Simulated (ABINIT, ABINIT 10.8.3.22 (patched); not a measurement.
# BaO (Fm-3m): RPA correlation energy against the basis

Wanted: RPA correlation energy of BaO (Fm-3m), with cost.

Program: ABINIT 10.8.3.22 (patched build). Level of theory: LDA and many-body steps on it, plane waves. Results are calculated unless marked as measured.

The database entry behind the starting cell differs from later determinations by our own check (about 0.7 % short), so it need not match the best structure at ambient conditions.

**1. Set-up**

Symmetry: Fm-3m, No. 225, cubic system. The conventional cell has a = 5.500 Å, b = 5.500 Å, c = 5.500 Å, α = 90.00°, β = 90.00°, γ = 90.00°. Ba has 6 O at 2.75 Å nearest. Nearest to O lie 6 Ba at 2.75 Å. Farther neighbours and most contacts between anions are not listed.

Structure file:

```cif
data_structure
_symmetry_space_group_name_H-M 'Fm-3m'
_symmetry_Int_Tables_number 225
_cell_length_a 5.5000
_cell_length_b 5.5000
_cell_length_c 5.5000
_cell_angle_alpha 90.000
_cell_angle_beta 90.000
_cell_angle_gamma 90.000
_cell_volume 166.37
loop_
_atom_site_label
_atom_site_type_symbol
_atom_site_symmetry_multiplicity
_atom_site_Wyckoff_symbol
_atom_site_fract_x
_atom_site_fract_y
_atom_site_fract_z
_atom_site_occupancy
Ba1 Ba 4 a 0.00000 0.00000 0.00000 1
O1 O 4 b 0.50000 0.00000 0.00000 1
```

The cell and positions come from the Crystallography Open Database and are kept as given unless a step says otherwise. Spin-orbit coupling is left out unless a step names it.

**2. Empty states on the mesh, 4×4×4 mesh, 199 bands**

This step: ABINIT 10.8.3.22 (patched build); DFT, LDA, plane waves, norm-conserving pseudopotentials.

The sums over transitions need many empty states on a uniform mesh; this step solves for them.

Input file run.abi:

```
acell 3*1.0 Angstrom
rprim 
  -0.000000000000 2.750000000000 2.750000000000
  2.750000000000 -0.000000000000 2.750000000000
  2.750000000000 2.750000000000 -0.000000000000
ntypat 2
znucl 56 8
natom 2
typat 1 2
xred 
  0.000000000000 0.000000000000 0.000000000000
  0.500000000000 0.500000000000 0.500000000000
pp_dirpath "pseudos"
pseudos "Ba.upf, O.upf"
ecut 36
ngkpt 4 4 4
nshiftk 1
shiftk 0 0 0
kptopt 1
chksymbreak 0
iscf -2
irdden 1
istwfk *1
nband 199
nbdbuf 18
tolwfr 1e-09
nstep 60
prtvol 0
indata_prefix "in"
outdata_prefix "out"
tmpdata_prefix "tmp"
```

Launch:

```bash
abinit run.abi > log
```

Numbers of over 12 decimals in the logs are rounded to 6 here.

The log of the run:

```text
.Version 10.8.3.22 of ABINIT. v10.8.2 released Aug 2026.

 Symmetries : space group Fm -3 m (#225); Bravais cF (face-center cubic)
[... echo of the input left out ...]
== DATASET  1 ==================================================================
-   mpi_nproc: 1, omp_nthreads: -1 (-1 if OMP is not activated)

--- !DatasetInfo
iteration_state: {dtset: 1, }
dimensions: {natom: 2, nkpt: 8, mband: 199, nsppol: 1, nspinor: 1, nspden: 1, mpw: 2914, }
cutoff_energies: {ecut:  36.0, pawecutdg:  -1.0, }
electrons: {nelect:   1.60000000E+01, charge:   0.00000000E+00, occopt:   1.00000000E+00, tsmear:   1.00000000E-02, }

 Real(R)+Recip(G) space primitive vectors, cartesian coordinates (Bohr,Bohr^-1):
 R(1)=  0.0000000  5.1967468  5.1967468  G(1)= -0.0962140  0.0962140  0.0962140
 R(2)=  5.1967468  0.0000000  5.1967468  G(2)=  0.0962140 -0.0962140  0.0962140
 R(3)=  5.1967468  5.1967468  0.0000000  G(3)=  0.0962140  0.0962140 -0.0962140
 Unit cell volume ucvol=  2.8068854E+02 bohr^3
 Angles (23,13,12)=  6.00000000E+01  6.00000000E+01  6.00000000E+01 degrees

 getcut: wavevector=  0.0000  0.0000  0.0000  ngfft=  40  40  40
         ecut(hartree)=     36.000   => boxcut(ratio)=   2.01510

--- Pseudopotential description ------------------------------------------------
- Ba Generated using ONCVPSP code by D. R. Hamann
- 56.00000  10.00000  180309                  znucl, zion, pspdat
12 -1012 2 -1 1912                            pspcod,pspxc,lmax,lloc,mmax
     nproj     2     2     2
  pspatm : epsatm=   25.95172157
         --- l  ekb(1:nproj) -->
             0    6.668455    0.685657
             1    5.046948    0.410312
             2    2.551809    0.419281
 pspatm: atomic psp has been read  and splines computed

- O Generated using ONCVPSP code by D. R. Hamann
-  8.00000   6.00000  201201                  znucl, zion, pspdat
12 -1012 2 -1 926                             pspcod,pspxc,lmax,lloc,mmax
     nproj     2     2     1
  pspatm : epsatm=    6.27558587
         --- l  ekb(1:nproj) -->
[...]
2   -1.033686
 pspatm: atomic psp has been read  and splines computed

--------------------------------------------------------------------------------

================================================================================
 prteigrs : about to open file out_EIG
 Non-SCF case, kpt    1 (  0.00000  0.00000  0.00000), residuals and eigenvalues=
  5.65E-11  5.48E-11  4.10E-11  4.68E-11  1.61E-10  2.39E-10  3.47E-10  4.72E-10
  1.42E-10  4.34E-11  7.31E-11  2.17E-10  2.86E-11  2.29E-10  1.15E-10  1.13E-10
  2.18E-10  5.71E-10  6.90E-11  9.13E-11  4.84E-10  3.98E-11  9.28E-11  3.66E-10
[...]
6.55E-04  1.08E-04  3.15E-06  7.42E-06  3.91E-04  3.49E-06  1.06E-05
 -7.4914E-01 -3.4096E-01 -1.7546E-01 -1.7546E-01 -1.7546E-01  1.8349E-01
  1.8349E-01  1.8349E-01  3.2599E-01  3.7068E-01  3.7068E-01  3.7068E-01
  4.5780E-01  4.5780E-01  5.3982E-01  8.6013E-01  8.6013E-01  8.6013E-01
[...]
5.7639E+00  5.7642E+00  5.7949E+00  5.7949E+00  5.7951E+00  5.7973E+00
  5.7983E+00  5.8176E+00  5.8302E+00  5.8302E+00  5.8353E+00  5.8435E+00
  5.8435E+00
 prteigrs : prtvol=0 or 1, do not print more k-points.

--- !ResultsGS
iteration_state: {dtset: 1, }
comment   : Summary of ground state results
lattice_vectors:
- [ -0.0000000,   5.1967468,   5.1967468, ]
- [  5.1967468,  -0.0000000,   5.1967468, ]
- [  5.1967468,   5.1967468,  -0.0000000, ]
lattice_lengths: [   7.34931,    7.34931,    7.34931, ]
lattice_angles: [ 60.000,  60.000,  60.000, ] # degrees, (23, 13, 12)
lattice_volume:   2.8068854E+02
convergence: {deltae:  0.000E+00, res2:  0.000E+00, residm:  9.916E-10, diffor:  0.000E+00, }
etotal    :  -4.47870849E+01
entropy   :   0.00000000E+00
fermie    :   2.00147958E-01
cartesian_stress_tensor: null
pressure_GPa: null
xred      :
- [  0.0000E+00,   0.0000E+00,   0.0000E+00, Ba]
- [  5.0000E-01,   5.0000E-01,   5.0000E-01,  O]
cartesian_forces: null
force_length_stats: {min: null, max: null, mean: null, }

 Integrated electronic density in atomic spheres:
 ------------------------------------------------
 Atom  Sphere_radius  Integrated_density
[...]
================================================================================

 ----iterations are completed or convergence reached----

 Mean square residual over all n,k,spin=   31.915E-11; max=  99.156E-11
 reduced coordinates (array xred) for    2 atoms
       0.000000000000      0.000000000000      0.000000000000
       0.500000000000      0.500000000000      0.500000000000

 cartesian coordinates (angstrom) at end:
    1      0.000000     0.000000     0.000000
    2      2.750000     2.750000     2.750000
 length scales=  1.889726125908  1.889726125908  1.889726125908 bohr
              =  1.000000000000  1.000000000000  1.000000000000 angstroms
 prteigrs : about to open file out_EIG
 Eigenvalues (hartree) for nkpt=   8  k points:
 kpt#   1, nband=199, wtk=  0.01563, kpt=  0.0000  0.0000  0.0000 (reduced coord)
[...]
5.28201    5.28201    5.44778    5.44778    5.44778    5.57099    5.57099    5.57099
   5.69240    5.76387    5.76387    5.76418    5.79492    5.79492    5.79508    5.79729
   5.79827    5.81763    5.83024    5.83024    5.83529    5.84347    5.84347
 prteigrs : prtvol=0 or 1, do not print more k-points.

== END DATASET(S) ==============================================================
================================================================================

 -outvars: echo values of variables after computation  --------
            nband         199
             nkpt           8
          spgroup         225
 [... the other variables as echoed above ...]

 Calculation completed.
```

Elapsed: 1.9 min, on 1 MPI rank of Intel Xeon Platinum 8488C (Sapphire Rapids), shared host; peak memory 0.15 GiB.

Numbers from this step:

```yaml
gap: 1.801 eV
k_of_the_valence_top: 0.5, 0.5, 0
k_of_the_conduction_bottom: 0.5, 0.5, 0
least_direct_gap: 1.801 eV
k_points_computed: 8
lowest_point_of_the_top_converged_band_above_the_valence_top: 135.3154 eV
```

On this mesh the gap is 1.801 eV.

The density comes from a self-consistent run that is not shown.

**3. RPA energy: 4×4×4 mesh, 36 bands, screening to 54.4 eV**

The RPA dielectric matrix is built and inverted for each q.

This step: RPA screening on LDA, plane waves, norm-conserving pseudopotentials.

Changes to run.abi since step 2:

```diff
@@ -20,10 +20,15 @@
 chksymbreak 0
-iscf -2
-irdden 1
 istwfk *1
-nband 199
-nbdbuf 18
-tolwfr 1e-09
-nstep 60
-prtvol 0
+occopt 1
+irdwfk 1
+optdriver 3
+nband 36
+ecuteps 2
+inclvkb 2
+awtr 1
+symchi 1
+gwcalctyp 1
+nfreqre 0
+nfreqim 8
+gwrpacorr 1
 indata_prefix "in"
```

Launch:

```bash
abinit run.abi > log
```

The log of the run:

```text
.Version 10.8.3.22 of ABINIT. v10.8.2 released Aug 2026.

 Symmetries : space group Fm -3 m (#225); Bravais cF (face-center cubic)
[... echo of the input left out ...]
== DATASET  1 ==================================================================
-   mpi_nproc: 1, omp_nthreads: -1 (-1 if OMP is not activated)

--- !DatasetInfo
iteration_state: {dtset: 1, }
dimensions: {natom: 2, nkpt: 8, mband: 36, nsppol: 1, nspinor: 1, nspden: 1, mpw: 2914, }
cutoff_energies: {ecut:  36.0, pawecutdg:  -1.0, }
electrons: {nelect:   1.60000000E+01, charge:   0.00000000E+00, occopt:   1.00000000E+00, tsmear:   1.00000000E-02, }

 SCREENING: Calculation of the susceptibility and dielectric matrices

 Based on a program developped by R.W. Godby, V. Olevano, G. Onida, and L. Reining.
 Incorporated in ABINIT by V. Olevano, G.-M. Rignanese, and M. Torrent.
.Using double precision arithmetic ; gwpc =  8

[... cell and pseudopotentials left out ...]
--------------------------------------------------------------------------------

 ==== K-mesh for the wavefunctions ====
 Number of points in the irreducible wedge :     8
[... list of points left out ...]
 Together with 48 symmetry operations and time-reversal symmetry
 yields    64 points in the full Brillouin Zone.

 ==== Q-mesh for the screening function ====
 Number of points in the irreducible wedge :     8
[... list of points left out ...]
 Together with 48 symmetry operations and time-reversal symmetry
 yields    64 points in the full Brillouin Zone.

 setmesh: FFT mesh size selected  =    24x   24x   24
          total number of points  =        13824

 vcoul_init : cutoff-mode = AUXILIARY_FUNCTION
 q-points for optical limit:   1
     1)      0.000010    0.000020    0.000030

- screening: taking advantage of time-reversal symmetry
- Maximum band index for partially occupied states nbvw = 8
- Remaining bands to be divided among processors   nbcw = 28
- Number of bands treated by each node ~28

 Number of electrons calculated from density =   16.0000; Expected =   16.0000
 average of density, n =  0.057003
 r_s =    1.6119
 omega_plasma =   23.0305 [eV]

 calculating chi0 at frequencies [eV] :
  1    0.000000E+00    0.000000E+00
  2    0.000000E+00    1.343289E+03
  3    0.000000E+00    2.404413E+02
[...]
8    0.000000E+00    3.079585E+00
  9    0.000000E+00    5.512287E-01

--------------------------------------------------------------------------------
  q-point number  1        q = ( 0.000000, 0.000000, 0.000000) [r.l.u.]
--------------------------------------------------------------------------------
[... chi0 elements left out ...]
  [... further frequencies ...]

 For q-point:  0.000010 0.000020 0.000030
  dielectric constant =   4.3987
  dielectric constant without local fields =   4.8117

  Average fulfillment of the sum rule on Im[epsilon] for q-point    1 :     56.95  [%]
[... wings left out ...]
  q-point number  2        q = ( 0.250000, 0.000000, 0.000000) [r.l.u.]
--------------------------------------------------------------------------------
[... chi0 elements left out ...]
  [... further frequencies ...]

  Average fulfillment of the sum rule on Im[epsilon] for q-point    2 :     78.20  [%]

 [... 6 further q-points ...]
```

Wall time 6.7 s (1 MPI rank); peak memory 0.15 GiB.

This step gave:

| Item | Value |
| --- | --- |
| ε∞ with local fields, on this mesh, along the program's q direction | 4.399 |
| the same without local fields | 4.812 |
| plasma frequency | 23.03 eV |
| plane waves in the screening matrix | 27 |
| RPA correlation energy | -8.784 eV |

Local fields lower ε∞ by 9 %. On a Γ-centred mesh this coarse the value itself is usually too large, while a short band sum pulls it down.

**4. RPA energy: 4×4×4 mesh, 69 bands, screening to 89.8 eV**

Changes to run.abi since step 3:

```diff
@@ -24,4 +24,4 @@
 optdriver 3
-nband 36
-ecuteps 2
+nband 69
+ecuteps 3.3
 inclvkb 2
```

Launch:

```bash
abinit run.abi > log
```

The log of the run:

```text
.Version 10.8.3.22 of ABINIT. v10.8.2 released Aug 2026.

 Symmetries : space group Fm -3 m (#225); Bravais cF (face-center cubic)
[... echo of the input left out ...]
== DATASET  1 ==================================================================
-   mpi_nproc: 1, omp_nthreads: -1 (-1 if OMP is not activated)

--- !DatasetInfo
iteration_state: {dtset: 1, }
dimensions: {natom: 2, nkpt: 8, mband: 69, nsppol: 1, nspinor: 1, nspden: 1, mpw: 2914, }
cutoff_energies: {ecut:  36.0, pawecutdg:  -1.0, }
electrons: {nelect:   1.60000000E+01, charge:   0.00000000E+00, occopt:   1.00000000E+00, tsmear:   1.00000000E-02, }

 SCREENING: Calculation of the susceptibility and dielectric matrices

 Based on a program developped by R.W. Godby, V. Olevano, G. Onida, and L. Reining.
 Incorporated in ABINIT by V. Olevano, G.-M. Rignanese, and M. Torrent.
.Using double precision arithmetic ; gwpc =  8

[... cell and pseudopotentials left out ...]
--------------------------------------------------------------------------------

 ==== K-mesh for the wavefunctions ====
 Number of points in the irreducible wedge :     8
[...]
- Number of bands treated by each node ~61

 Number of electrons calculated from density =   16.0000; Expected =   16.0000
 average of density, n =  0.057003
 r_s =    1.6119
 omega_plasma =   23.0305 [eV]

 calculating chi0 at frequencies [eV] :
  1    0.000000E+00    0.000000E+00
  2    0.000000E+00    1.343289E+03
  3    0.000000E+00    2.404413E+02
[...]
8    0.000000E+00    3.079585E+00
  9    0.000000E+00    5.512287E-01

--------------------------------------------------------------------------------
  q-point number  1        q = ( 0.000000, 0.000000, 0.000000) [r.l.u.]
--------------------------------------------------------------------------------
[... chi0 elements left out ...]
  [... further frequencies ...]

 For q-point:  0.000010 0.000020 0.000030
  dielectric constant =   4.3729
  dielectric constant without local fields =   4.8287

  Average fulfillment of the sum rule on Im[epsilon] for q-point    1 :     75.94  [%]
[... wings left out ...]
  q-point number  2        q = ( 0.250000, 0.000000, 0.000000) [r.l.u.]
--------------------------------------------------------------------------------
[... chi0 elements left out ...]
  [... further frequencies ...]

  Average fulfillment of the sum rule on Im[epsilon] for q-point    2 :     89.00  [%]

 [... 6 further q-points ...]
```

Elapsed: 16 s, on 1 MPI rank; peak memory 0.23 GiB.

Numbers from this step:

```
ε∞ with local fields, on this mesh, along the program's q direction : 4.373
the same without local fields                                       : 4.829
plasma frequency                                                    : 23.03 eV
plane waves in the screening matrix                                 : 65
RPA correlation energy                                              : -14.21 eV
```

(Part 1 of 2 ends here.)

[Paths, hosts, dates, memory and timing lines, banners, echoed tables and standing remarks are left out of the program output.]

[Logs are printed without paths, hosts, clocks, repeated set-up lines and the standing remarks that a program may print on its own settings, such as how far it seeks lower states.]

[Runs of the session that timed out or met a known fault of the program may be left out.]

[Hosts, paths, dates, database ids (printed as entryN), source tags and the programs' standing remarks are cut or masked in the printed files.]

[G0W0 gaps are taken among the corrected bands and points alone; a level outside them can change the order at an edge.]

[Where the unnamed code stands beside ABINIT at settings called matched, ABINIT's density can come from a denser mesh and the files from another edition; pairs whose starting gaps differed by over 0.03 eV were left out, so agreement reads better than it is.]
